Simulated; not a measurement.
# O_i (6-fold void) in Ga2O3 (R-3c), charge 0

Aim: the structure, spin and electronic states of O_i (6-fold void) in Ga2O3 (R-3c) with charge 0. The model is a cell of 80 host atoms with 1 O put in.

Program: an electronic-structure code. Level of theory: plane-wave PAW DFT, PBEsol; relaxation and single points of a defect supercell. Results are calculated unless marked as measured.

### 1. Set-up

The cell holds 81 atoms: 32 Ga and 49 O. Cell: a = 10.665 Å, b = 10.665 Å, c = 10.665 Å, α = 55.9°, β = 55.9°, γ = 55.9°. It derives from Ga2O3 (space group R-3c). Nearest the centre at fractional (0.011, 0.009, 0.480): O81 at 0.00 Å, Ga61 at 1.95 Å, Ga13 at 1.95 Å, O49 at 1.95 Å, O6 at 1.95 Å, O55 at 2.08 Å, O28 at 2.08 Å, O80 at 2.21 Å.

Screening for the image-charge correction: ε∞ = (4.48, 4.48, 4.34), ε0 = (13.08, 13.08, 18.82), from a response run on this crystal (DFPT, PBEsol) at that run's own cell.

The cell's shortest repeat is 10.0 Å.

The run is spin-polarised, with the moment locked to 2 μB.

### 2. Relaxing the atoms, PBEsol

Each atom starts 0.05 Å or so off its site in a random direction. Forces are taken at one point at (¼, ¼, ¼). The moment is locked at 2 μB to get this spin state; other moments, where tried, are runs of their own.

q0_M2.relax/input.yaml reads:

```yaml
crystal:
  lattice:
    - [5.00103267, 2.88734759, 8.96582704]
    - [-5.00103267, 2.88734759, 8.96582704]
    - [0.0, -5.77469509, 8.96582708]
  atoms:
    - { symbol: Ga, position: [0.42786234, 0.42786234, 0.42786234] }
    - { symbol: Ga, position: [0.32213766, 0.32213766, 0.32213766] }
    - { symbol: Ga, position: [0.07213766, 0.07213766, 0.07213766] }
    - { symbol: Ga, position: [0.17786234, 0.17786234, 0.17786234] }
    - { symbol: O, position: [0.375, 0.2236078, 0.0263922] }
    - { symbol: O, position: [0.2236078, 0.0263922, 0.375] }
    - { symbol: O, position: [0.0263922, 0.375, 0.2236078] }
    - { symbol: O, position: [0.125, 0.2763922, 0.4736078] }
    - { symbol: O, position: [0.4736078, 0.125, 0.2763922] }
    - { symbol: O, position: [0.2763922, 0.4736078, 0.125] }
    - { symbol: Ga, position: [0.42786234, 0.42786234, 0.92786234] }
    - { symbol: Ga, position: [0.32213766, 0.32213766, 0.82213766] }
    - { symbol: Ga, position: [0.07213766, 0.07213766, 0.57213766] }
    - { symbol: Ga, position: [0.17786234, 0.17786234, 0.67786234] }
    - { symbol: O, position: [0.375, 0.2236078, 0.5263922] }
    - { symbol: O, position: [0.2236078, 0.0263922, 0.875] }
    - { symbol: O, position: [0.0263922, 0.375, 0.7236078] }
    - { symbol: O, position: [0.125, 0.2763922, 0.9736078] }
    - { symbol: O, position: [0.4736078, 0.125, 0.7763922] }
    - { symbol: O, position: [0.2763922, 0.4736078, 0.625] }
    - { symbol: Ga, position: [0.42786234, 0.92786234, 0.42786234] }
    - { symbol: Ga, position: [0.32213766, 0.82213766, 0.32213766] }
    - { symbol: Ga, position: [0.07213766, 0.57213766, 0.07213766] }
    - { symbol: Ga, position: [0.17786234, 0.67786234, 0.17786234] }
    - { symbol: O, position: [0.375, 0.7236078, 0.0263922] }
    - { symbol: O, position: [0.2236078, 0.5263922, 0.375] }
    - { symbol: O, position: [0.0263922, 0.875, 0.2236078] }
    - { symbol: O, position: [0.125, 0.7763922, 0.4736078] }
    - { symbol: O, position: [0.4736078, 0.625, 0.2763922] }
    - { symbol: O, position: [0.2763922, 0.9736078, 0.125] }
    - { symbol: Ga, position: [0.42786234, 0.92786234, 0.92786234] }
    - { symbol: Ga, position: [0.32213766, 0.82213766, 0.82213766] }
    - { symbol: Ga, position: [0.07213766, 0.57213766, 0.57213766] }
    - { symbol: Ga, position: [0.17786234, 0.67786234, 0.67786234] }
    - { symbol: O, position: [0.375, 0.7236078, 0.5263922] }
    - { symbol: O, position: [0.2236078, 0.5263922, 0.875] }
    - { symbol: O, position: [0.0263922, 0.875, 0.7236078] }
    - { symbol: O, position: [0.125, 0.7763922, 0.9736078] }
    - { symbol: O, position: [0.4736078, 0.625, 0.7763922] }
    - { symbol: O, position: [0.2763922, 0.9736078, 0.625] }
    - { symbol: Ga, position: [0.92786234, 0.42786234, 0.42786234] }
    - { symbol: Ga, position: [0.82213766, 0.32213766, 0.32213766] }
    - { symbol: Ga, position: [0.57213766, 0.07213766, 0.07213766] }
    - { symbol: Ga, position: [0.67786234, 0.17786234, 0.17786234] }
    - { symbol: O, position: [0.875, 0.2236078, 0.0263922] }
    - { symbol: O, position: [0.7236078, 0.0263922, 0.375] }
    - { symbol: O, position: [0.5263922, 0.375, 0.2236078] }
    - { symbol: O, position: [0.625, 0.2763922, 0.4736078] }
    - { symbol: O, position: [0.9736078, 0.125, 0.2763922] }
    - { symbol: O, position: [0.7763922, 0.4736078, 0.125] }
    - { symbol: Ga, position: [0.92786234, 0.42786234, 0.92786234] }
    - { symbol: Ga, position: [0.82213766, 0.32213766, 0.82213766] }
    - { symbol: Ga, position: [0.57213766, 0.07213766, 0.57213766] }
    - { symbol: Ga, position: [0.67786234, 0.17786234, 0.67786234] }
    - { symbol: O, position: [0.875, 0.2236078, 0.5263922] }
    - { symbol: O, position: [0.7236078, 0.0263922, 0.875] }
    - { symbol: O, position: [0.5263922, 0.375, 0.7236078] }
    - { symbol: O, position: [0.625, 0.2763922, 0.9736078] }
    - { symbol: O, position: [0.9736078, 0.125, 0.7763922] }
    - { symbol: O, position: [0.7763922, 0.4736078, 0.625] }
    - { symbol: Ga, position: [0.92786234, 0.92786234, 0.42786234] }
    - { symbol: Ga, position: [0.82213766, 0.82213766, 0.32213766] }
    - { symbol: Ga, position: [0.57213766, 0.57213766, 0.07213766] }
    - { symbol: Ga, position: [0.67786234, 0.67786234, 0.17786234] }
    - { symbol: O, position: [0.875, 0.7236078, 0.0263922] }
    - { symbol: O, position: [0.7236078, 0.5263922, 0.375] }
    - { symbol: O, position: [0.5263922, 0.875, 0.2236078] }
    - { symbol: O, position: [0.625, 0.7763922, 0.4736078] }
    - { symbol: O, position: [0.9736078, 0.625, 0.2763922] }
    - { symbol: O, position: [0.7763922, 0.9736078, 0.125] }
    - { symbol: Ga, position: [0.92786234, 0.92786234, 0.92786234] }
    - { symbol: Ga, position: [0.82213766, 0.82213766, 0.82213766] }
    - { symbol: Ga, position: [0.57213766, 0.57213766, 0.57213766] }
    - { symbol: Ga, position: [0.67786234, 0.67786234, 0.67786234] }
    - { symbol: O, position: [0.875, 0.7236078, 0.5263922] }
    - { symbol: O, position: [0.7236078, 0.5263922, 0.875] }
    - { symbol: O, position: [0.5263922, 0.875, 0.7236078] }
    - { symbol: O, position: [0.625, 0.7763922, 0.9736078] }
    - { symbol: O, position: [0.9736078, 0.625, 0.7763922] }
    - { symbol: O, position: [0.7763922, 0.9736078, 0.625] }
    - { symbol: O, position: [0.011448, 0.008816, 0.479736] }
  host:
    repeats: [2, 2, 2]
    atoms:
      - { symbol: Ga, position: [0.85572467, 0.85572467, 0.85572467] }
      - { symbol: Ga, position: [0.64427533, 0.64427533, 0.64427533] }
      # ... 8 more atoms of the perfect host
basis:
  ecutwfc: 420
  xc_grid: 2
hamiltonian:
  xc: pbesol
  pseudopotentials: { kind: paw, paw: { folder: soft_1 }, xc_functional: pbe }
kpoints:
  mp_grid: { grid: [1, 1, 1], shift: [0.25, 0.25, 0.25] }
magnetization:
  spin_polarized: true
  initial_magnetization: 2
  spin_locking: { lock_magnetization: hard }
scf:
  occupations: { method: fixed }
  max_iter: 60
output:
  forces: true
  charged_corrections:
    epsilon: [4.48, 4.48, 4.34]
    static_epsilon: [13.08, 13.08, 18.82]
    defect_position: [0.011448, 0.008816, 0.479736]
relax:
  f_tol: 0.02
  max_steps: 80
  random_displacement: { amplitude: 0.05, seed: 8930 }
checkpoint:
  write: "../q0_M2.relax.run"
  compress: false
  write_wavefunctions: true
  write_every: 100000
```

Started as:

```console
dft run input.yaml --threads 4 --pin off --max-ram 15073MiB --backend cpu --events-out ev --progress --plain --runs-dir out
```

Numbers of over 12 decimals in the logs are rounded to 6 here.

The log of the run:

```text
[... repeated set-up lines and file paths are left out, and long positions are rounded to six places ...]
Engine: dft, aarch64-unknown-linux-gnu
Pseudopotentials: kind: paw
Pseudopotential: Ga, paw, valence charge 13, recommended cutoff 420 eV (normal), soft_1/Ga.paw
Pseudopotential: O, paw, valence charge 6, recommended cutoff 420 eV (normal), soft_1/O.paw
Functional definition: PBEsol
  exchange = pbesol_x
  correlation = pbesol_c
Crystal: 81 atoms, lattice volume = 776.784 Å³
Basis set: ecut = 420 eV, 15215 PW (Γ), exchange–correlation on 144×144×144 points (8 copies of the dense FFT grid, shifted against one another)
Bands: 437, of which v1, the nominal top of the filled ones, is band 355 counted from 1 (354 counted from 0)
Symmetry: 1 space group operations
k-points: 1
Non-local potential: Ga, projectors of the file, l = 0: 2, l = 1: 2, l = 2: 3, l = 3: 1
Non-local potential: O, projectors of the file, l = 0: 2, l = 1: 2, l = 2: 1
PAW form: soft (Blöchl's): semilocal exchange-correlation on the pseudo side does not see the compensation charge
PAW frozen core: Ga, regenerated for the run's functional, and the local potential with it (the file was generated under x = pbe(κ = 0.804, μ = 0.219515), c = pbe(β = 0.066725))
PAW frozen core: O, regenerated for the run's functional, and the local potential with it (the file was generated under x = pbe(κ = 0.804, μ = 0.219515), c = pbe(β = 0.066725))
PAW one-centre angular grid: Ga, 590 points (default); XC on 64 Gauss nodes
PAW one-centre angular grid: O, 110 points (default); XC on 64 Gauss nodes
Initial density: superposition of atomic densities (chi_scale 0.1, normalization cell, long waves kept (reshape's long-wave potential 0.30 eV rms))
Starting moments: Σ|m| = 2 μB on 81 of 81 sites
Initial wavefunctions: pseudopotential atomic-orbital guess
Functional: x = pbesol(κ = 0.804, μ = 0.123457), c = pbesol(β = 0.046)
SCF iter   1: F=—  HF=-147302.904395 eV  |F-HF|=—  |Δ(HF+E_count)|=         —  Δρ=6.81e-2 (↑5.92e-2 ↓6.81e-2)  dr2=6.82e1  dr2_m=8.54e-1  M=2.000 μB ∫|m|=2.088 μB  β_m=0.30  ethr=3.10e-3  ⟨swp⟩=4.0  Hψ=2349  notcnv=0  defer=154
preconditioner: auto → Resta (q_TF=auto, 2.688 Å⁻¹)  ε∞=4.5  [insulator: Δε(μ)=0.091 eV  Ē_g=19.002 eV  n_scr=276 (ndim 8)  ℏωp=35.5 eV  f_vac=0.000  ε∞_Penn≈4.5]
spin=Collinear: Resta preconditioning applied to the charge; magnetization (m = ρ↑ − ρ↓) channel mixes plain (no charge-response kernel on spin).
SCF iter   2: F=—  HF=-147292.806417 eV  |F-HF|=—  |Δ(HF+E_count)|=    1.01e1  Δρ=4.41e-2 (↑4.41e-2 ↓4.31e-2)  dr2=2.29e1  dr2_m=1.28e0  M=2.000 μB ∫|m|=2.076 μB  β_m=0.47  ethr=3.10e-3  ⟨swp⟩=2.5  Hψ=1621  notcnv=0  defer=157
SCF iter   3: F=—  HF=-147287.155506 eV  |F-HF|=—  |Δ(HF+E_count)|=    5.65e0  Δρ=2.44e-2 (↑1.79e-2 ↓2.44e-2)  dr2=7.13e0  dr2_m=5.21e-1  M=2.000 μB ∫|m|=2.112 μB  β_m=0.58  ethr=3.10e-3  ⟨swp⟩=2.5  Hψ=1571  notcnv=0  defer=159
SCF iter   4: F=—  HF=-147284.902320 eV  |F-HF|=—  |Δ(HF+E_count)|=    2.25e0  Δρ=5.16e-3 (↑5.16e-3 ↓4.93e-3)  dr2=9.78e-1  dr2_m=1.08e-2  M=2.000 μB ∫|m|=2.154 μB  β_m=0.58  ethr=1.00e-3  ⟨swp⟩=2.0  Hψ=1569  notcnv=0  defer=159
SCF iter   5: F=—  HF=-147284.819194 eV  |F-HF|=—  |Δ(HF+E_count)|=   8.31e-2  Δρ=3.24e-3 (↑3.24e-3 ↓2.56e-3)  dr2=2.85e-1  dr2_m=5.32e-3  M=2.000 μB ∫|m|=2.147 μB  β_m=0.73  ethr=1.38e-4  ⟨swp⟩=2.5  Hψ=1548  notcnv=0  defer=160
SCF iter   6: F=—  HF=-147284.842212 eV  |F-HF|=—  |Δ(HF+E_count)|=   2.30e-2  Δρ=1.27e-3 (↑1.27e-3 ↓1.26e-3)  dr2=3.79e-2  dr2_m=2.27e-3  M=2.000 μB ∫|m|=2.134 μB  β_m=0.79  ethr=4.01e-5  ⟨swp⟩=2.5  Hψ=1504  notcnv=0  defer=160
SCF iter   7: F=—  HF=-147284.845261 eV  |F-HF|=—  |Δ(HF+E_count)|=   3.05e-3  Δρ=5.14e-4 (↑4.67e-4 ↓5.14e-4)  dr2=6.16e-3  dr2_m=1.89e-4  M=2.000 μB ∫|m|=2.129 μB  β_m=0.77  ethr=5.34e-6  ⟨swp⟩=2.5  Hψ=1549  notcnv=0  defer=160
SCF iter   8: F=—  HF=-147284.843924 eV  |F-HF|=—  |Δ(HF+E_count)|=   1.34e-3  Δρ=2.44e-4 (↑1.94e-4 ↓2.44e-4)  dr2=1.44e-3  dr2_m=4.09e-5  M=2.000 μB ∫|m|=2.131 μB  β_m=0.74  ethr=8.68e-7  ⟨swp⟩=2.0  Hψ=1433  notcnv=0  defer=160
SCF iter   9: F=—  HF=-147284.843839 eV  |F-HF|=—  |Δ(HF+E_count)|=   8.50e-5  Δρ=7.49e-5 (↑7.49e-5 ↓7.19e-5)  dr2=1.42e-4  dr2_m=5.53e-6  M=2.000 μB ∫|m|=2.132 μB  β_m=0.73  ethr=2.02e-7  ⟨swp⟩=2.0  Hψ=1431  notcnv=0  defer=160
SCF iter  10: F=—  HF=-147284.843853 eV  |F-HF|=—  |Δ(HF+E_count)|=   1.39e-5  Δρ=4.50e-5 (↑2.24e-5 ↓4.50e-5)  dr2=2.10e-5  dr2_m=3.37e-6  M=2.000 μB ∫|m|=2.132 μB  β_m=0.79  ethr=1.99e-8  ⟨swp⟩=2.0  Hψ=1429  notcnv=0  defer=160
SCF iter  11: F=-147284.843851 eV  HF=-147284.843858 eV  |F-HF|=7.24e-6  |Δ(HF+E_count)|=   5.48e-6  Δρ=2.18e-5 (↑1.94e-5 ↓2.18e-5)  dr2=9.80e-6  dr2_m=1.94e-7  M=2.000 μB ∫|m|=2.132 μB  ethr=1.41e-9  ⟨swp⟩=4.0  Hψ=2306  notcnv=0
SCF 1 converged in 11 iterations: F = -147284.843851 eV  dr2 = 9.80e-6
  greatest PAW one-centre occupation: 0.998 electrons in one spin orbital (limit 2), on the Ga atom at site 12 (counted from 0), in its partial waves of l = 2
relax step   1: F+E_penalty+E_count = -147284.84385120 eV  Δ(F+E_penalty+E_count) = +0.000e0 eV  max|allowed force component| = 2.683e0 eV/Å  Δτ_max = 0.0000 Å  (11 SCF iters, dr2 threshold 1.00e-5 eV, accepted)
[... the SCF cycles and remarks between the steps are left out from here to the last step ...]
relax step   2: F+E_penalty+E_count = -147286.81975345 eV  Δ(F+E_penalty+E_count) = -1.976e0 eV  max|allowed force component| = 9.984e-1 eV/Å  Δτ_max = 0.1373 Å  (7 SCF iters, dr2 threshold 1.00e-4 eV, accepted)
relax step   3: F+E_penalty+E_count = -147287.49590455 eV  Δ(F+E_penalty+E_count) = -6.762e-1 eV  max|allowed force component| = 3.444e-1 eV/Å  Δτ_max = 0.1014 Å  (7 SCF iters, dr2 threshold 6.23e-5 eV, accepted)
relax step   4: F+E_penalty+E_count = -147287.51025159 eV  Δ(F+E_penalty+E_count) = -1.435e-2 eV  max|allowed force component| = 1.779e-1 eV/Å  Δτ_max = 0.0303 Å  (6 SCF iters, dr2 threshold 1.41e-5 eV, accepted)
relax step   5: F+E_penalty+E_count = -147287.51696176 eV  Δ(F+E_penalty+E_count) = -6.710e-3 eV  max|allowed force component| = 3.011e-2 eV/Å  Δτ_max = 0.0100 Å  (6 SCF iters, dr2 threshold 3.77e-6 eV, accepted)
SCF iter   1: F=—  HF=-147287.517486 eV  |F-HF|=—  |Δ(HF+E_count)|=         —  Δρ=7.19e-4 (↑4.34e-4 ↓7.19e-4)  dr2=1.69e-3  dr2_m=1.51e-3  M=2.000 μB ∫|m|=2.172 μB  β_m=0.30  ethr=2.76e-6  ⟨swp⟩=4.0  Hψ=1960  notcnv=0  defer=160
SCF iter   2: F=—  HF=-147287.517656 eV  |F-HF|=—  |Δ(HF+E_count)|=   1.70e-4  Δρ=5.04e-4 (↑3.18e-4 ↓5.04e-4)  dr2=7.01e-4  dr2_m=8.00e-4  M=2.000 μB ∫|m|=2.172 μB  β_m=0.63  ethr=2.39e-7  ⟨swp⟩=2.0  Hψ=1612  notcnv=0  defer=156
SCF iter   3: F=—  HF=-147287.518009 eV  |F-HF|=—  |Δ(HF+E_count)|=   3.53e-4  Δρ=1.19e-4 (↑6.81e-5 ↓1.19e-4)  dr2=1.94e-4  dr2_m=1.99e-5  M=2.000 μB ∫|m|=2.172 μB  β_m=0.55  ethr=9.87e-8  ⟨swp⟩=2.0  Hψ=1431  notcnv=0  defer=155
SCF iter   4: F=—  HF=-147287.517998 eV  |F-HF|=—  |Δ(HF+E_count)|=   1.10e-5  Δρ=2.11e-5 (↑2.11e-5 ↓1.77e-5)  dr2=4.27e-6  dr2_m=1.04e-6  M=2.000 μB ∫|m|=2.172 μB  β_m=0.77  ethr=2.73e-8  ⟨swp⟩=2.0  Hψ=1386  notcnv=0  defer=155
SCF iter   5: F=—  HF=-147287.517152 eV  |F-HF|=—  |Δ(HF+E_count)|=   8.46e-4  Δρ=9.65e-6 (↑7.33e-6 ↓9.65e-6)  dr2=1.63e-6  dr2_m=5.27e-8  M=2.000 μB ∫|m|=2.172 μB  β_m=0.66  ethr=6.01e-10  ⟨swp⟩=2.0  Hψ=1429  notcnv=0  defer=155
SCF iter   6: F=—  HF=-147287.517151 eV  |F-HF|=—  |Δ(HF+E_count)|=   3.49e-7  Δρ=2.72e-6 (↑1.76e-6 ↓2.72e-6)  dr2=1.29e-7  dr2_m=6.28e-9  M=2.000 μB ∫|m|=2.172 μB  β_m=0.64  ethr=2.29e-10  ⟨swp⟩=2.0  Hψ=1427  notcnv=0  defer=155
SCF iter   7: F=-147287.517151 eV  HF=-147287.517151 eV  |F-HF|=4.92e-9  |Δ(HF+E_count)|=   2.56e-9  Δρ=9.06e-7 (↑7.96e-7 ↓9.06e-7)  dr2=1.89e-8  dr2_m=1.06e-9  M=2.000 μB ∫|m|=2.172 μB  ethr=1.41e-11  ⟨swp⟩=3.0  Hψ=2254  notcnv=0
SCF 6 converged in 7 iterations: F = -147287.517151 eV  dr2 = 1.89e-8
relax step   6: F+E_penalty+E_count = -147287.51715139 eV  Δ(F+E_penalty+E_count) = -1.896e-4 eV  max|allowed force component| = 2.458e-3 eV/Å  Δτ_max = 0.0087 Å  (7 SCF iters, accepted)
NSCF: frozen V_eff on 1 k-points
the band table was solved once a step of the walk had ended and its energy, with any forces and stress, was formed, with the checks that follow a solve (3303 applications of the Hamiltonian). They found nothing against the state; [...]
SCF converged after 7 iterations
Stability checked in part: among states of this total moment the steps that led to this state did not find it unstable. No probe was made; neither looks for a lower state of another moment (fixed_total_moment; see scf.lower_state_search)
Magnetization: 2.0000 μB (356.0000 up, 354.0000 down)
Absolute magnetization: 2.1718 μB (∫|ρ↑−ρ↓|, with the PAW one-centre terms)
Spin contamination: 0.0068 ħ² per cell (⟨S²⟩ above its minimum at these occupations)
Per-site moments (μB) at R_I (Å): [(-2.1765414006984656e-5, 0.794818), (0.000158105, 0.793942), (0.00113568, 0.790262), [... 78 left out ...]
Free energy (F): -147287.517151 eV
Harris-Foulkes:  -147287.517151 eV  (|F-HF|=4.92e-9)
Internal energy: -147287.517151 eV  (E = F + TS)
E sigma→0 (E₀):  -147287.517151 eV
Fermi energy:    9.870885 (↑ 9.459467, ↓ 9.870885) eV
--- Per-component energies (eV) ---
  E_band       = 20.442436
  E_kinetic    = 11878.444556
  E_local      = -51155.915758  (includes V_loc(G=0)·N_el)
  E_nonlocal   = -152.683178
  E_hartree    = 30691.892227
  E_xc         = -5439.049976
  E_vxc        = -6206.609931  (∫ρ·V_xc dr)
  E_paw        = -70492.789610  (= ΣΔE_a)
  E_vpaw       = -15726.608422  (= ΣTr[D̂ρ^β])
  E_aug_tail   = 0.031985  (compensation charges beyond the density's cutoff)
  E_ewald      = -62646.791837
  E_core_change = 29.344439  (= ΣΔE_core)
  E_smearing   = -0.000000  (= −TS)
  E_closure    = -0.000000  (closes the sum)
  Σ components = -147287.517151   (vs F -147287.517151, Δ=0.00e0)
--- Forces (eV/Å), atoms counted from 1 ---
  atom   1  Ga    -0.00057322    -0.00018002     0.00146878
  atom   2  Ga     0.00029488    -0.00045811    -0.00064961
  [... 1 atom left out ...]
  atom   4  Ga     0.00072680    -0.00076784     0.00153549
  [... 1 atom left out ...]
  atom   6  O      0.00114270     0.00112810     0.00133268
  [... 6 atoms left out ...]
  atom  13  Ga     0.00019484     0.00016248    -0.00025444
  [... 14 atoms left out ...]
  atom  28  O      0.00100383     0.00041490    -0.00130071
  [... 8 atoms left out ...]
  atom  37  O      0.00026578    -0.00099822     0.00140595
  [... 11 atoms left out ...]
  atom  49  O     -0.00052533     0.00050461    -0.00151125
  [... 5 atoms left out ...]
  atom  55  O     -0.00127603    -0.00077168     0.00114596
  [... 5 atoms left out ...]
  atom  61  Ga    -0.00021512    -0.00021165     0.00100180
  [... 18 atoms left out ...]
  atom  80  O     -0.00073415    -0.00083549    -0.00160114
  atom  81  O      0.00017810     0.00063275    -0.00214866
  max |Σ_I F_I| component: 1.31e-4 eV/Å
--- Band table (eV) ---
  k-point 0 ↑: bands = ["-10.0993", "-9.5883", "-9.2451", "-8.9934", [... 429 left out ...] "20.8080", "20.8285", "20.9961", "21.1246"]
  k-point 0 ↓: bands = ["-9.8524", "-9.3755", "-9.0433", "-8.9757", [... 429 left out ...] "20.8215", "20.8388", "21.0089", "21.1318"]
--- Relaxed structure (6 steps of the walk, 6 accepted, 0 SCFs on fresh bases) ---
  F+E_penalty+E_count = -147287.51715139 eV   max|allowed force component| = 2.458e-3 eV/Å
  atoms:
    - { symbol: Ga, position: [0.428364, 0.427727, 0.426998] }
    - { symbol: Ga, position: [0.322137, 0.321962, 0.321135] }
    [... 1 atom left out ...]
    - { symbol: Ga, position: [0.177636, 0.180593, 0.172973] }
    [... 1 atom left out ...]
    - { symbol: O, position: [0.239483, 0.031884, 0.361331] }
    [... 6 atoms left out ...]
    - { symbol: Ga, position: [0.073090, 0.073294, 0.572813] }
    [... 14 atoms left out ...]
    - { symbol: O, position: [0.137400, 0.761485, 0.467949] }
    [... 8 atoms left out ...]
    - { symbol: O, position: [0.031690, 0.861799, 0.739232] }
    [... 11 atoms left out ...]
    - { symbol: O, position: [0.968233, 0.137610, 0.260987] }
    [... 5 atoms left out ...]
    - { symbol: O, position: [0.861619, 0.239717, 0.531377] }
    [... 5 atoms left out ...]
    - { symbol: Ga, position: [0.927568, 0.927764, 0.427257] }
    [... 18 atoms left out ...]
    - { symbol: O, position: [0.761300, 0.968430, 0.637115] }
    - { symbol: O, position: [0.000734, 0.000943, 0.500475] }
```

Wall time 4.4 min (4 threads of Arm Neoverse V2, shared host); peak memory 4 GiB.

Relaxation path:

| step | energy less that of the first step (eV) | largest force component (eV/Å) |
| --- | --- | --- |
| 1 | 0.0000 | 2.6831 |
| 2 | -1.9759 | 0.9984 |
| 3 | -2.6521 | 0.3444 |
| 4 | -2.6664 | 0.1779 |
| 5 | -2.6731 | 0.0301 |
| 6 | -2.6733 | 0.0025 |

The atoms that moved most (Å, from the sites as typed, ahead of the random displacement):

| atom | dx | dy | dz | length |
| --- | --- | --- | --- | --- |
| O81 | -0.013 | -0.174 | 0.021 | 0.175 |
| O6 | 0.053 | 0.141 | 0.070 | 0.166 |
| O55 | -0.146 | -0.021 | 0.070 | 0.164 |
| O37 | 0.094 | -0.113 | 0.071 | 0.163 |
| O49 | -0.089 | 0.110 | -0.072 | 0.158 |
| O28 | 0.138 | 0.025 | -0.072 | 0.157 |
| O80 | -0.048 | -0.129 | -0.072 | 0.155 |
| Ga4 | -0.014 | 0.035 | -0.020 | 0.043 |

The largest force component ends at 0.0025 eV/Å, within the tolerance of 0.02 eV/Å. The energy fell by 2.67 eV, counted from the randomly displaced start.

Neighbours of O81 at the end:

| atom | distance (Å) |
| --- | --- |
| Ga13 | 1.946 |
| Ga61 | 1.969 |
| O6 | 2.226 |
| O55 | 2.226 |
| O37 | 2.226 |
| O80 | 2.241 |
| O28 | 2.241 |
| O49 | 2.241 |

(Continued in part 2 of 2.)

[Logs are printed without paths, hosts, clocks, repeated set-up lines and the standing remarks that a program may print on its own settings, such as how far it seeks lower states.]

[Hosts, paths, dates, database ids (printed as entryN), source tags and the programs' standing remarks are cut or masked in the printed files.]

[A defect's name tells the site on which it was built; relaxed atoms can leave that site.]

[For some hosts the program warned that the k-mesh of the response run may be too coarse for force constants and the static dielectric constant; such warnings are not shown here.]
